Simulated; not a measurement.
## Tc of MoP (P-6m2) from its phonons

What Tc do the phonons of MoP (P-6m2) give, and how does it depend on μ*? The cell shown first is the database's, unrelaxed.

Program: an electronic-structure code. Level of theory: DFT PBE, scalar-relativistic, plane waves, PAW, in the first sound run; inputs show where later runs differ. Results are calculated unless marked as measured.

**1. Starting point**

It takes space group P-6m2 (No. 187, hexagonal). Conventional cell: a = 3.223 Å, b = 3.223 Å, c = 3.191 Å, α = 90.00°, β = 90.00°, γ = 120.00°. Nearest to Mo lie 6 P at 2.45 Å. P has 6 Mo at 2.45 Å nearest. Farther neighbours are not listed.

**2. Electron–phonon run: the database cell, unrelaxed**

The run that gives the couplings also evaluates McMillan's and Allen and Dynes's formulas and, where asked, the Eliashberg equations, over a range of μ*.

Contents of input.yaml:

```yaml
crystal:
  lattice:
    - [3.223, 0.0, 0.0]
    - [-1.6115, 2.7911998764, 0.0]
    - [0.0, 0.0, 3.191]
  atoms:
    - { symbol: Mo, position: [0.0, 0.0, 0.0] }
    - { symbol: P, position: [0.3333333333, 0.6666666667, 0.5] }
kpoints:
  mp_grid: { grid: [9, 9, 8] }
hamiltonian:
  xc: pbe
scf:
  occupations: { method: methfessel_paxton, width: 0.2 }
output:
  eigenvalues: true
phonons:
  method: dfpt
  qmesh: [3, 3, 2]
  temperatures: { t_max: 1000, t_step: 50 }
  qpath:
    path:
      - [[0.0, 0.0, 0.0], [0.5, 0.0, 0.0], [0.33333333, 0.33333333, 0.0], [0.0, 0.0, 0.0], [0.0, 0.0, 0.5], [0.5, 0.0, 0.5], [0.33333333, 0.33333333, 0.5], [0.0, 0.0, 0.5]]
      - [[0.5, 0.0, 0.5], [0.5, 0.0, 0.0]]
      - [[0.33333333, 0.33333333, 0.5], [0.33333333, 0.33333333, 0.0]]
    npoints: 10
  electrical_resistivity:
    mesh: [12, 12, 12]
    temperatures: [20.0, 50.0, 80.0, 100.0, 150.0, 200.0, 273.0, 300.0, 400.0, 500.0, 600.0, 800.0]
  superconductivity: { mesh: [12, 12, 12], eliashberg_equations: false }
```

Run with:

```sh
dft run input.yaml --threads 4 --pin off --max-ram 10240MiB --backend cpu --events-out ev --progress --plain --runs-dir out
```

Numbers of over 12 decimals in the logs are rounded to 6 here.

Log:

```text
Engine: dft, aarch64-unknown-linux-gnu
Pseudopotentials: kind: paw
Pseudopotential: Mo, paw, valence charge 14, recommended cutoff 420 eV (normal), Mo.paw
Pseudopotential: P, paw, valence charge 5, recommended cutoff 420 eV (normal), P.paw
Functional definition: PBE
  parameter kappa = 0.804
  parameter beta = 0.066725
  exchange = pbe_x(kappa = kappa, mu = beta*pi^2/3)
  correlation = pbe_c(beta = beta)
Crystal: 2 atoms, lattice volume = 28.706 Å³
Basis set: ecut = 420 eV, 551 PW (Γ), exchange–correlation on 48×48×48 points (8 copies of the dense FFT grid, shifted against one another)
Bands: 14, of which v1, the nominal top of the filled ones, is band 10 counted from 1 (9 counted from 0)
Symmetry: 12 space group operations
k-points: 60 of 648 (time reversal used)
Non-local potential: Mo, projectors of the file, l = 0: 3, l = 1: 2, l = 2: 2, l = 3: 1
Non-local potential: P, projectors of the file, l = 0: 2, l = 1: 2, l = 2: 2
PAW form: soft (Blöchl's): semilocal exchange-correlation on the pseudo side does not see the compensation charge
PAW one-centre angular grid: Mo, 590 points (default); XC on 64 Gauss nodes
PAW one-centre angular grid: P, 110 points (default); XC on 64 Gauss nodes
Initial density: superposition of atomic densities (neutral atoms: chi_scale 0, normalization atom), corrected by the library's trained network
Initial wavefunctions: pseudopotential atomic-orbital guess
Functional: x = pbe(κ = 0.804, μ = 0.219515), c = pbe(β = 0.066725)
SCF iter   1: F=—  HF=-5713.060431 eV  |F-HF|=—  |Δ(HF+E_count)|=         —  Δρ=6.63e-3  dr2=4.88e-3  ethr=1.77e-3  ⟨swp⟩=5.0  Hψ=4810  notcnv=0
preconditioner: auto → none  [metal: Δε(μ)=0.079 eV  Ē_g=8.825 eV  σ=0.200 eV  W_gap=0.33  n_scr=8 (ndim 8)  ℏωp=23.0 eV  f_vac=0.000  D(μ)=1.09/eV (n_scr^D=8)  sad-step TF]
SCF iter   2: F=—  HF=-5713.061637 eV  |F-HF|=—  |Δ(HF+E_count)|=   1.21e-3  S|Δr|=    0.00e0  Δρ=3.91e-3  dr2=2.02e-3  ethr=2.57e-5  ⟨swp⟩=1.0  Hψ=1328  notcnv=0
SCF iter   3: F=—  HF=-5713.062290 eV  |F-HF|=—  |Δ(HF+E_count)|=   6.54e-4  S|Δr|=    0.00e0  Δρ=2.84e-4  dr2=1.48e-5  ethr=1.06e-5  ⟨swp⟩=2.1  Hψ=1163  notcnv=0
SCF iter   4: F=—  HF=-5713.062291 eV  |F-HF|=—  |Δ(HF+E_count)|=   6.32e-7  S|Δr|=    0.00e0  Δρ=6.23e-5  dr2=6.15e-7  ethr=7.82e-8  ⟨swp⟩=2.0  Hψ=1342  notcnv=0
SCF iter   5: F=—  HF=-5713.062290 eV  |F-HF|=—  |Δ(HF+E_count)|=   9.22e-7  S|Δr|=    0.00e0  Δρ=1.23e-5  dr2=2.84e-8  ethr=3.24e-9  ⟨swp⟩=2.7  Hψ=1306  notcnv=0
SCF iter   6: F=—  HF=-5713.062290 eV  |F-HF|=—  |Δ(HF+E_count)|=   1.03e-8  S|Δr|=    0.00e0  Δρ=2.08e-6  dr2=8.26e-10  ethr=1.49e-10  ⟨swp⟩=2.2  Hψ=1180  notcnv=0
SCF iter   7: F=—  HF=-5713.062290 eV  |F-HF|=—  |Δ(HF+E_count)|=  2.26e-10  S|Δr|=    0.00e0  Δρ=3.81e-7  dr2=3.36e-11  ethr=4.35e-12  ⟨swp⟩=2.6  Hψ=1250  notcnv=0
SCF iter   8: F=-5713.062290 eV  HF=-5713.062290 eV  |F-HF|=1.82e-12  |Δ(HF+E_count)|=  2.73e-12  S|Δr|=    0.00e0  Δρ=3.18e-8  dr2=1.83e-13  ethr=1.00e-12  ⟨swp⟩=6.2  Hψ=3407  notcnv=0
SCF 1 converged in 8 iterations: F = -5713.062290 eV  dr2 = 1.83e-13
  greatest PAW one-centre occupation: 0.998 electrons in one spin orbital (limit 2), on the Mo atom at site 0 (counted from 0), in its partial waves of l = 0
phonons: the bands overlap, so this run is a metal and interpolates without the dipole-dipole term. If the crystal is really an insulator or semiconductor, its LO-TO splitting is missing
NSCF: frozen V_eff on 60 k-points
NSCF: frozen V_eff on 125 k-points
DFPT response loops at q = (0, 0, 0) (fractional): preconditioner auto → Kerker (q_TF=auto, 2.547 Å⁻¹) (partly filled bands, converged f_vac=0.000); β = 1.00, the filter's whole step (`scf.mixing.beta` (0.50) is not read by the response loops under this deck's `scf.mixing.preconditioner`; to damp them name `kerker` or `kerker_dos`, under which they read `scf.mixing.beta`, and type it under 1.00, their step now; both keys bind the ground state too); Broyden in place of MSR1
NSCF: frozen V_eff on 250 k-points
DFPT response loops at q = (0, 0, -0.5) (fractional): mixed as the last ones told, above
NSCF: frozen V_eff on 450 k-points
DFPT response loops at q = (0, 0.333333, 0) (fractional): mixed as the last ones told, above
NSCF: frozen V_eff on 450 k-points
DFPT response loops at q = (0, 0.333333, -0.5) (fractional): mixed as the last ones told, above
NSCF: frozen V_eff on 450 k-points
DFPT response loops at q = (0.333333, 0.333333, 0) (fractional): mixed as the last ones told, above
NSCF: frozen V_eff on 450 k-points
DFPT response loops at q = (0.333333, 0.333333, -0.5) (fractional): mixed as the last ones told, above
SCF iter   1: F=—  HF=-5713.060431 eV  |F-HF|=—  |Δ(HF+E_count)|=         —  Δρ=6.63e-3  dr2=4.88e-3  ethr=1.77e-3  ⟨swp⟩=5.0  Hψ=4810  notcnv=0
SCF iter   2: F=—  HF=-5713.061637 eV  |F-HF|=—  |Δ(HF+E_count)|=   1.21e-3  S|Δr|=    0.00e0  Δρ=3.91e-3  dr2=2.02e-3  ethr=2.57e-5  ⟨swp⟩=1.0  Hψ=1328  notcnv=0
SCF iter   3: F=—  HF=-5713.062290 eV  |F-HF|=—  |Δ(HF+E_count)|=   6.54e-4  S|Δr|=    0.00e0  Δρ=2.84e-4  dr2=1.48e-5  ethr=1.06e-5  ⟨swp⟩=2.1  Hψ=1163  notcnv=0
SCF iter   4: F=—  HF=-5713.062291 eV  |F-HF|=—  |Δ(HF+E_count)|=   6.32e-7  S|Δr|=    0.00e0  Δρ=6.23e-5  dr2=6.15e-7  ethr=7.82e-8  ⟨swp⟩=2.0  Hψ=1342  notcnv=0
SCF iter   5: F=—  HF=-5713.062290 eV  |F-HF|=—  |Δ(HF+E_count)|=   9.22e-7  S|Δr|=    0.00e0  Δρ=1.23e-5  dr2=2.84e-8  ethr=3.24e-9  ⟨swp⟩=2.7  Hψ=1306  notcnv=0
SCF iter   6: F=—  HF=-5713.062290 eV  |F-HF|=—  |Δ(HF+E_count)|=   1.03e-8  S|Δr|=    0.00e0  Δρ=2.08e-6  dr2=8.26e-10  ethr=1.49e-10  ⟨swp⟩=2.2  Hψ=1180  notcnv=0
SCF iter   7: F=—  HF=-5713.062290 eV  |F-HF|=—  |Δ(HF+E_count)|=  2.26e-10  S|Δr|=    0.00e0  Δρ=3.81e-7  dr2=3.36e-11  ethr=4.35e-12  ⟨swp⟩=2.6  Hψ=1250  notcnv=0
SCF iter   8: F=-5713.062290 eV  HF=-5713.062290 eV  |F-HF|=0.00e0  |Δ(HF+E_count)|=  2.73e-12  S|Δr|=    0.00e0  Δρ=3.15e-8  dr2=1.79e-13  ethr=1.00e-12  ⟨swp⟩=2.6  Hψ=1708  notcnv=0
SCF 2 converged in 8 iterations: F = -5713.062290 eV  dr2 = 1.79e-13
NSCF: frozen V_eff on 133 k-points
SCF converged after 8 iterations
Stability not checked: this state was not tested for a lower state beside it, because cold or Methfessel-Paxton smearing, or corrected tetrahedra, fill the levels in a way that the test cannot read (fill_not_monotonic; see scf.lower_state_search)
Free energy (F): -5713.062290 eV
Harris-Foulkes:  -5713.062290 eV  (|F-HF|=1.82e-12)
Internal energy: -5713.059157 eV  (E = F + TS)
E sigma→0 (E₀):  -5713.061507 eV
Entropy (-TS):   -0.003133 eV (-1.566 meV/atom)
Fermi energy:    17.279275 eV
--- Per-component energies (eV) ---
  E_band       = -62.539081
[...]
500.00      2.0714e1              no      2.3102e1      2.3102e1      1.5937e1        2.1500e1          1.9565e1
    600.00      2.5234e1              no      2.8063e1      2.8063e1      1.9577e1        2.6167e1          2.3841e1
    800.00      3.4146e1              no      3.7761e1      3.7761e1      2.6918e1        3.5394e1          3.2279e1
  mean free path at 20 K (of a tensor a third of its trace): 212146 nm by what each carries, 173111 by the Fermi surface alone
  Hall coefficient in a weak field at 20 K (a third of the trace): -1.937e-11 m³/C (how far it moves between the two finest meshes is not known); by each state's relaxation time: -8.574e-11 m³/C; by a constant relaxation time: -4.188e-11 m³/C
  mean free path at 50 K (of a tensor a third of its trace): 981 nm by what each carries, 787 by the Fermi surface alone
  Hall coefficient in a weak field at 50 K (a third of the trace): -1.652e-10 m³/C (how far it moves between the two finest meshes is not known); by each state's relaxation time: -1.953e-10 m³/C; by a constant relaxation time: -4.180e-11 m³/C
  mean free path at 80 K (of a tensor a third of its trace): 173 nm by what each carries, 138 by the Fermi surface alone
  Hall coefficient in a weak field at 80 K (a third of the trace): -2.027e-10 m³/C (how far it moves between the two finest meshes is not known); by each state's relaxation time: -2.028e-10 m³/C; by a constant relaxation time: -4.189e-11 m³/C
  mean free path at 100 K (of a tensor a third of its trace): 89.0 nm by what each carries, 73.9 by the Fermi surface alone
  Hall coefficient in a weak field at 100 K (a third of the trace): -1.726e-10 m³/C (how far it moves between the two finest meshes is not known); by each state's relaxation time: -1.631e-10 m³/C; by a constant relaxation time: -4.199e-11 m³/C
  mean free path at 150 K (of a tensor a third of its trace): 33.5 nm by what each carries, 30.0 by the Fermi surface alone
  Hall coefficient in a weak field at 150 K (a third of the trace): -1.075e-10 m³/C (how far it moves between the two finest meshes is not known); by each state's relaxation time: -9.507e-11 m³/C; by a constant relaxation time: -4.222e-11 m³/C
  mean free path at 200 K (of a tensor a third of its trace): 19.5 nm by what each carries, 18.2 by the Fermi surface alone
  Hall coefficient in a weak field at 200 K (a third of the trace): -7.991e-11 m³/C (how far it moves between the two finest meshes is not known); by each state's relaxation time: -6.843e-11 m³/C; by a constant relaxation time: -4.239e-11 m³/C
  mean free path at 273 K (of a tensor a third of its trace): 12.2 nm by what each carries, 11.6 by the Fermi surface alone
  Hall coefficient in a weak field at 273 K (a third of the trace): -6.528e-11 m³/C (how far it moves between the two finest meshes is not known); by each state's relaxation time: -5.466e-11 m³/C; by a constant relaxation time: -4.258e-11 m³/C
  mean free path at 300 K (of a tensor a third of its trace): 10.7 nm by what each carries, 10.3 by the Fermi surface alone
  Hall coefficient in a weak field at 300 K (a third of the trace): -6.281e-11 m³/C (how far it moves between the two finest meshes is not known); by each state's relaxation time: -5.237e-11 m³/C; by a constant relaxation time: -4.264e-11 m³/C
  mean free path at 400 K (of a tensor a third of its trace): 7.52 nm by what each carries, 7.23 by the Fermi surface alone
  Hall coefficient in a weak field at 400 K (a third of the trace): -5.876e-11 m³/C (how far it moves between the two finest meshes is not known); by each state's relaxation time: -4.865e-11 m³/C; by a constant relaxation time: -4.291e-11 m³/C
  mean free path at 500 K (of a tensor a third of its trace): 5.83 nm by what each carries, 5.62 by the Fermi surface alone
  Hall coefficient in a weak field at 500 K (a third of the trace): -5.809e-11 m³/C (how far it moves between the two finest meshes is not known); by each state's relaxation time: -4.808e-11 m³/C; by a constant relaxation time: -4.325e-11 m³/C
  mean free path at 600 K (of a tensor a third of its trace): 4.79 nm by what each carries, 4.61 by the Fermi surface alone
  Hall coefficient in a weak field at 600 K (a third of the trace): -5.880e-11 m³/C (how far it moves between the two finest meshes is not known); by each state's relaxation time: -4.877e-11 m³/C; by a constant relaxation time: -4.368e-11 m³/C
  mean free path at 800 K (of a tensor a third of its trace): 3.54 nm by what each carries, 3.40 by the Fermi surface alone
  Hall coefficient in a weak field at 800 K (a third of the trace): -6.197e-11 m³/C (how far it moves between the two finest meshes is not known); by each state's relaxation time: -5.181e-11 m³/C; by a constant relaxation time: -4.478e-11 m³/C
  the resistivity times a path that all electrons share, by the Fermi surface of the deck's mesh alone (a third of the trace): 1.164e-15 Ω·m²
  not converged in the mesh (λ; λ_tr; the resistivity at 20 K by 31.33 %; the resistivity at 50 K by 48.31 %; the resistivity at 80 K by 60.77 %; the resistivity at 100 K by 62.74 %; the resistivity at 150 K by 64.03 %; the resistivity at 200 K by 65.23 %; the resistivity at 273 K by 67.07 %; the resistivity at 300 K by 67.59 %; the resistivity at 400 K by 69.16 %; the resistivity at 500 K by 70.06 %; the resistivity [...]
  vibrations of 18 cells: unjudged by the run; compare a larger repeat
  the changes of the potential over all sites missed a rigid shift's by 0.00 % (the site terms' by 0.01 %)
  between the force constants' wavevectors the phonons are obtained by Fourier interpolation alone: along a vector of fewer than three repeats the shortest translation of the supercell is 6.382 Å, and under 7.500 Å the phonon self-energy is left out by default: enlarge phonons.supercell (under dfpt, phonons.qmesh)
--- Superconductivity: potentials and phonons of a 3×3×2 supercell ---
  pairing by harmonic phonons, in the closed forms alone; spin fluctuations are left out, and so is spin–orbit coupling
           mesh         λ    ħω_log (meV)  μ* declared at (meV)
       12×12×12    0.2679          27.801               32.748
          6×6×6    0.2358          27.772               32.555
          3×3×3    0.3253          28.755               33.262
  λ by the species' shares of the modes' patterns: Mo 0.1710, P 0.0970
  transition temperature on the deck's mesh (K), isotropic and anisotropic, restricted to the Fermi surface (FSR) and over the full bandwidth (FBW), and the last with the density of states resolved in a narrower window:
        μ*   McMillan   Allen–Dynes      iso. FSR      iso. FBW    aniso. FSR    aniso. FBW  narrow window
      0.08      0.141         0.143             -             -             -             -              -
      0.10      0.044         0.045             -             -             -             -              -
      0.12      0.009         0.009             -             -             -             -              -
      0.13      0.003         0.003             -             -             -             -              -
      0.14      0.001         0.001             -             -             -             -              -
      0.16      0.000         0.000             -             -             -             -              -
      0.20      0.000         0.000             -             -             -             -              -
  not judged without the Eliashberg equations: between neighbouring meshes, the two finest first, λ moves by 12.01 % and 37.98 %
  vibrations of 18 cells: unjudged by the run; compare a larger repeat
  the changes of the potential over all sites missed a rigid shift's by 0.00 % (the site terms' by 0.01 %)
  between the force constants' wavevectors the phonons are obtained by Fourier interpolation alone: along a vector of fewer than three repeats the shortest translation of the supercell is 6.382 Å, and under 7.500 Å the phonon self-energy is left out by default: enlarge phonons.supercell (under dfpt, phonons.qmesh)
```

It took 59 s on 4 threads of Arm Neoverse V2, shared host; peak memory 0.56 GiB.

The column dr2 measures how far the density is from self-consistency, as an energy; F and HF (Harris–Foulkes) agree once it is small.

This step gave:

```
volume per atom                                                                : 14.35 Å³
metallic on mesh                                                               : yes
gap on the k-mesh                                                              : 0 eV
zero point energy                                                              : 0.1057 eV/cell
share of imaginary modes in the plain interpolation between solved wavevectors : 0
highest frequency, solved or plainly interpolated                              : 440.4 cm⁻¹
Debye temperature (second moment)                                              : 562 K
resistivity at 300 K                                                           : 11.38 μΩ cm, mean of the axes
coupling constant λ                                                            : 0.2679
density of states at the Fermi level                                           : 0.386 states/eV a spin and cell
log mean phonon energy ħω_log                                                  : 27.8 meV
transport coupling constant λ_tr                                               : 0.3095, 0.3095, 0.3272 (xx, yy, zz)
Drude plasma energy                                                            : 5.051, 5.051, 6.124 eV (xx, yy, zz)
resistivity times mean free path                                               : 12.97, 12.97, 8.983 × 10⁻¹⁶ Ω m² (xx, yy, zz)
second-moment phonon energy ħω₂                                                : 32.75 meV
coupling λ by branch                                                           : 0.0921, 0.0536, 0.0398, 0.0265, 0.0227, 0.0332 (branches by rank of frequency)
```

An empty cell: under 1 mK by a formula, or no transition down to the floor of the Eliashberg search. Transition temperatures:

```tsv
μ*	McMillan Tc (K)	Allen–Dynes Tc (K)
0.08	0.141	0.143
0.1	0.0442	0.0445
0.12	0.00903	0.0091
0.13	0.00322	0.00324
0.14	-	-
0.16	-	-
0.2	-	-
```

(Part 1 of 2 ends here.)

[Logs are printed without paths, hosts, clocks, repeated set-up lines and the standing remarks that a program may print on its own settings, such as how far it seeks lower states.]

[Hosts, paths, dates, database ids (printed as entryN), source tags and the programs' standing remarks are cut or masked in the printed files.]
